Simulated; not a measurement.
# WS2 (Tungstenite): what the settings do to the optical spectrum, part 2 of 2

How far do the settings move the optical read-outs of WS2 (Tungstenite)? The cell comes from an older database entry, whose edges can differ from later determinations, mostly by under a per cent.

DFT, PBE, plane-wave PAW, default files, scalar-relativistic, independent-particle optical response without local fields.

So far, electronic dielectric constant ε∞, mean over x, y and z (by symmetry where fewer were run): step 2 (spectrum) 12.6.

The database entry behind the starting cell differs from later determinations by our own check (an axis about 1.4 % long against later determinations), so it need not match the best structure at ambient conditions.

### Step 6. Scissors of 1.6 eV

Input file input.yaml:

```yaml
crystal:
  lattice:
    - [3.18, 0.0, 0.0]
    - [-1.59, 2.753960784, 0.0]
    - [0.0, 0.0, 12.5]
  atoms:
    - { symbol: W, position: [0.6666666667, 0.3333333333, 0.75] }
    - { symbol: W, position: [0.3333333333, 0.6666666667, 0.25] }
    - { symbol: S, position: [0.6666666667, 0.3333333333, 0.375] }
    - { symbol: S, position: [0.3333333333, 0.6666666667, 0.875] }
    - { symbol: S, position: [0.6666666667, 0.3333333333, 0.125] }
    - { symbol: S, position: [0.3333333333, 0.6666666667, 0.625] }
kpoints:
  mp_grid: { grid: [9, 9, 2] }
scf:
  occupations: { method: fixed }
hamiltonian:
  xc: pbe
  pseudopotentials: { kind: paw }
output:
  optics:
    e_range: [0, 14]
    de: 0.05
    sigma: 0.1
    scissors: 1.6
    nscf_kmesh: { grid: [9, 9, 2] }
    bands: { spectra_wanted_up_to: 14 }
```

Run with:

```console
dft run input.yaml --threads 4 --pin off --max-ram 8192MiB --backend cpu --events-out ev --progress --plain --runs-dir out
```

Numbers of over 12 decimals in the logs are rounded to 6 here.

Log:

```text
[...]
Crystal: 6 atoms, lattice volume = 109.470 Å³
Basis set: ecut = 420 eV, 2129 PW (Γ)
Bands: 32, of which v1, the nominal top of the filled ones, is band 26 counted from 1 (25 counted from 0)
[...]
k-points: 24 of 162
[...]
SCF 1 converged in 9 iterations: F = -24382.799755 eV  dr2 = 1.21e-12
[...]
SCF converged after 9 iterations
Free energy (F): -24382.799755 eV
[...]
Fermi energy:    11.265513 eV
[...]
(head of the table of spectra)
# eps_inf(xx yy zz) = 10.598606 10.598606 7.214360
# eps_inf_bands = all
# eps_inf_summed_bands(xx yy zz) = 10.542271 10.542271 7.158933
# eps_inf_completed(xx yy zz) = 10.598606 10.598606 7.214360
# k_sum = mesh_cells
# eps2_relative_error = 0.0007
# eps_inf_relative_error = 0.0042
# f_sum_n_eff(xx yy zz) = 41.848904 41.848904 42.186829 of n_electrons = 52.000000
# f_sum_n_eff_momentum_only(xx yy zz) = 43.873970 43.873970 44.083139
# n_bands = 61
# n_bands_set_by = photon_energy
# valid_up_to_ev = 17.478131
# evaluated_top_ev = 96.850000
# all_electron_strengths = true
# band_completion = completed
# lanczos_steps = 6
# wanted_up_to_ev = 14.000000
# change_inside_cells = 0.0003 (estimated)
```

The job ended after 49 s (4 threads of Arm Neoverse V1, shared host; peak memory 1.1 GiB; 3.2 min of CPU time).

Read-outs, printed or worked out from the files:

* electronic dielectric constant ε∞, mean over x, y and z (by symmetry where fewer were run): 9.471
* absorption onset, first axis (α over 10⁴ cm⁻¹, or the direct gap if that lies higher): 3.339 eV
* main peak of Im epsilon, first axis: 4.334 eV
* photocurrent from vertical transitions in a film 500 nm thick on a perfect mirror (two passes), AM1.5G, no front reflection, all carriers collected: 0.7324 mA/cm²
* least direct gap on the mesh: 3.339 eV
* bands summed: 61
* spectra valid up to: 17.48 eV
* electrons in the f-sum: 41.85

The runs together, line E ∥ x or y. The Im ε, E ∥ x or y by photon energy; read off at these points:

```tsv
photon energy (eV)	base run	scissors of 1.6 eV
1.50	5.4e-4	0
2.00	6.93	0
2.50	14.1	0
2.75	23.4	0
3.00	20.4	0
3.50	17.1	5.91
4.00	9.41	10.5
4.35	14.5	23.4
4.50	15.5	21.5
4.60	16.6	20.4
5.00	13.3	17.6
5.50	10.5	10.6
6.00	10.8	15.0
6.20	9.83	16.6
6.50	8.94	14.3
7.00	6.91	11.0
7.50	5.89	10.6
8.00	4.07	9.54
8.50	4.80	7.75
9.00	3.81	5.99
9.50	4.56	4.64
10.00	4.38	4.80
10.50	3.78	3.85
11.00	4.19	4.17
11.50	4.53	4.62
12.00	2.99	3.78
12.50	2.97	3.90
13.00	2.70	4.98
13.50	2.26	3.26
14.00	2.36	3.09
```

ε∞ goes from 12.6 to 9.47, the least direct gap goes from 1.74 to 3.34 eV, the onset goes from 1.74 to 3.34 eV and the main peak goes from 2.73 to 4.33 eV, at about the same cost.

### Step 7. Scissors of 2 eV

Changes to input.yaml since step 6:

```diff
@@ -24,3 +24,3 @@
     sigma: 0.1
-    scissors: 1.6
+    scissors: 2.0
     nscf_kmesh: { grid: [9, 9, 2] }
```

Log:

```text
[...]
Crystal: 6 atoms, lattice volume = 109.470 Å³
Basis set: ecut = 420 eV, 2129 PW (Γ)
Bands: 32, of which v1, the nominal top of the filled ones, is band 26 counted from 1 (25 counted from 0)
[...]
k-points: 24 of 162
[...]
SCF 1 converged in 9 iterations: F = -24382.799755 eV  dr2 = 1.21e-12
[...]
SCF converged after 9 iterations
Free energy (F): -24382.799755 eV
[...]
Fermi energy:    11.265513 eV
[...]
(head of the table of spectra)
# eps_inf(xx yy zz) = 9.989822 9.989822 6.918749
# eps_inf_bands = all
# eps_inf_summed_bands(xx yy zz) = 9.932222 9.932222 6.860352
# eps_inf_completed(xx yy zz) = 9.989822 9.989822 6.918749
# k_sum = mesh_cells
# eps2_relative_error = 0.0007
# eps_inf_relative_error = 0.0040
# f_sum_n_eff(xx yy zz) = 41.726336 41.726336 42.020913 of n_electrons = 52.000000
# f_sum_n_eff_momentum_only(xx yy zz) = 43.749342 43.749342 43.911761
# n_bands = 60
# n_bands_set_by = photon_energy
# valid_up_to_ev = 17.824883
# evaluated_top_ev = 96.900000
# all_electron_strengths = true
# band_completion = completed
# lanczos_steps = 7
# wanted_up_to_ev = 14.000000
# change_inside_cells = 0.0004 (estimated)
```

It took 50 s on 4 threads; peak memory 1.1 GiB; 3.3 min of CPU time.

This step gave:

| Property | Result |
| --- | --- |
| electronic dielectric constant ε∞, mean over x, y and z (by symmetry where fewer were run) | 8.966 |
| absorption onset, first axis (α over 10⁴ cm⁻¹, or the direct gap if that lies higher) | 3.739 eV |
| main peak of Im epsilon, first axis | 4.734 eV |
| photocurrent from vertical transitions in a film 500 nm thick on a perfect mirror (two passes), AM1.5G, no front reflection, all carriers collected | 0.1419 mA/cm² |
| least direct gap on the mesh | 3.739 eV |
| bands summed | 60 |
| spectra valid up to | 17.82 eV |
| electrons in the f-sum | 41.73 |

The runs together, line E ∥ x or y. The Im ε, E ∥ x or y by photon energy; read off at these points:

```tsv
photon energy (eV)	base run	scissors of 2 eV
1.50	5.4e-4	0
2.00	6.93	0
2.50	14.1	0
2.75	23.4	0
3.00	20.4	0
3.50	17.1	5.4e-4
4.00	9.41	6.93
4.50	15.5	14.1
4.60	16.6	19.8
4.75	15.3	23.4
5.00	13.3	20.4
5.50	10.5	17.1
6.00	10.8	9.41
6.50	8.94	15.5
6.60	8.47	16.6
7.00	6.91	13.3
7.50	5.89	10.5
8.00	4.07	10.8
8.50	4.80	8.94
9.00	3.81	6.91
9.50	4.56	5.89
10.00	4.38	4.07
10.50	3.78	4.80
11.00	4.19	3.81
11.50	4.53	4.56
12.00	2.99	4.38
12.50	2.97	3.78
13.00	2.70	4.19
13.50	2.26	4.53
14.00	2.36	2.99
```

ε∞ goes from 12.6 to 8.97, the least direct gap goes from 1.74 to 3.74 eV, the onset goes from 1.74 to 3.74 eV and the main peak goes from 2.73 to 4.73 eV, at about the same cost.

### Step 8. The ladder

Times are for 4 threads of Arm Neoverse V1, shared host. The runs compared:

```tsv
no.	run	absorption onset, first axis (α over 10⁴ cm⁻¹, or the direct gap if that lies higher) (eV)	electronic dielectric constant ε∞, mean over x, y and z (by symmetry where fewer were run)	main peak of Im epsilon, first axis (eV)	time	memory (GiB)
1	spectrum	1.739	12.57	2.733	57 s	1.1
2	scissors of 0.4 eV	2.139	11.56	3.133	52 s	1.1
3	scissors of 0.8 eV	2.539	10.74	3.534	52 s	1.1
4	scissors of 1.2 eV	2.939	10.05	3.933	50 s	1.1
5	scissors of 1.6 eV	3.339	9.471	4.334	49 s	1.1
6	scissors of 2 eV	3.739	8.966	4.734	50 s	1.1
```

### Step 9. What came out

| Property | Result |
| --- | --- |
| electronic dielectric constant ε∞, mean over x, y and z (by symmetry where fewer were run) (independent particles) | 12.6 |
| absorption onset, first axis (α over 10⁴ cm⁻¹, or the direct gap if that lies higher) | 1.74 eV |
| main peak of Im epsilon, first axis | 2.73 eV |
| photocurrent from vertical transitions in a film 500 nm thick on a perfect mirror (two passes), AM1.5G, no front reflection, all carriers collected | 21.4 mA/cm² |

**Reading.** ε∞ moves most in “scissors of 2 eV” (-29 %), “scissors of 1.6 eV” (-25 %) and “scissors of 1.2 eV” (-20 %). Lines 0.1 eV wide carry a tail of absorption under the direct gap, past the threshold already at 1.68 eV. Across the runs of step 8 the absorption onset, first axis (α over 10⁴ cm⁻¹, or the direct gap if that lies higher) runs from 1.74 eV (spectrum) to 3.74 eV (scissors of 2 eV). Excitons and phonon-assisted transitions are missing, and so are local fields; PBE gaps are as a rule too small, which pulls the onset down and ε∞ up. In the base run ε includes the program's bounded estimate of what the bands above those summed add. Spin-orbit coupling is left out although heavy atoms are present.

[Logs are printed without paths, hosts, clocks, repeated set-up lines and the standing remarks that a program may print on its own settings, such as how far it seeks lower states.]

[Hosts, paths, dates, database ids (printed as entryN), source tags and the programs' standing remarks are cut or masked in the printed files.]
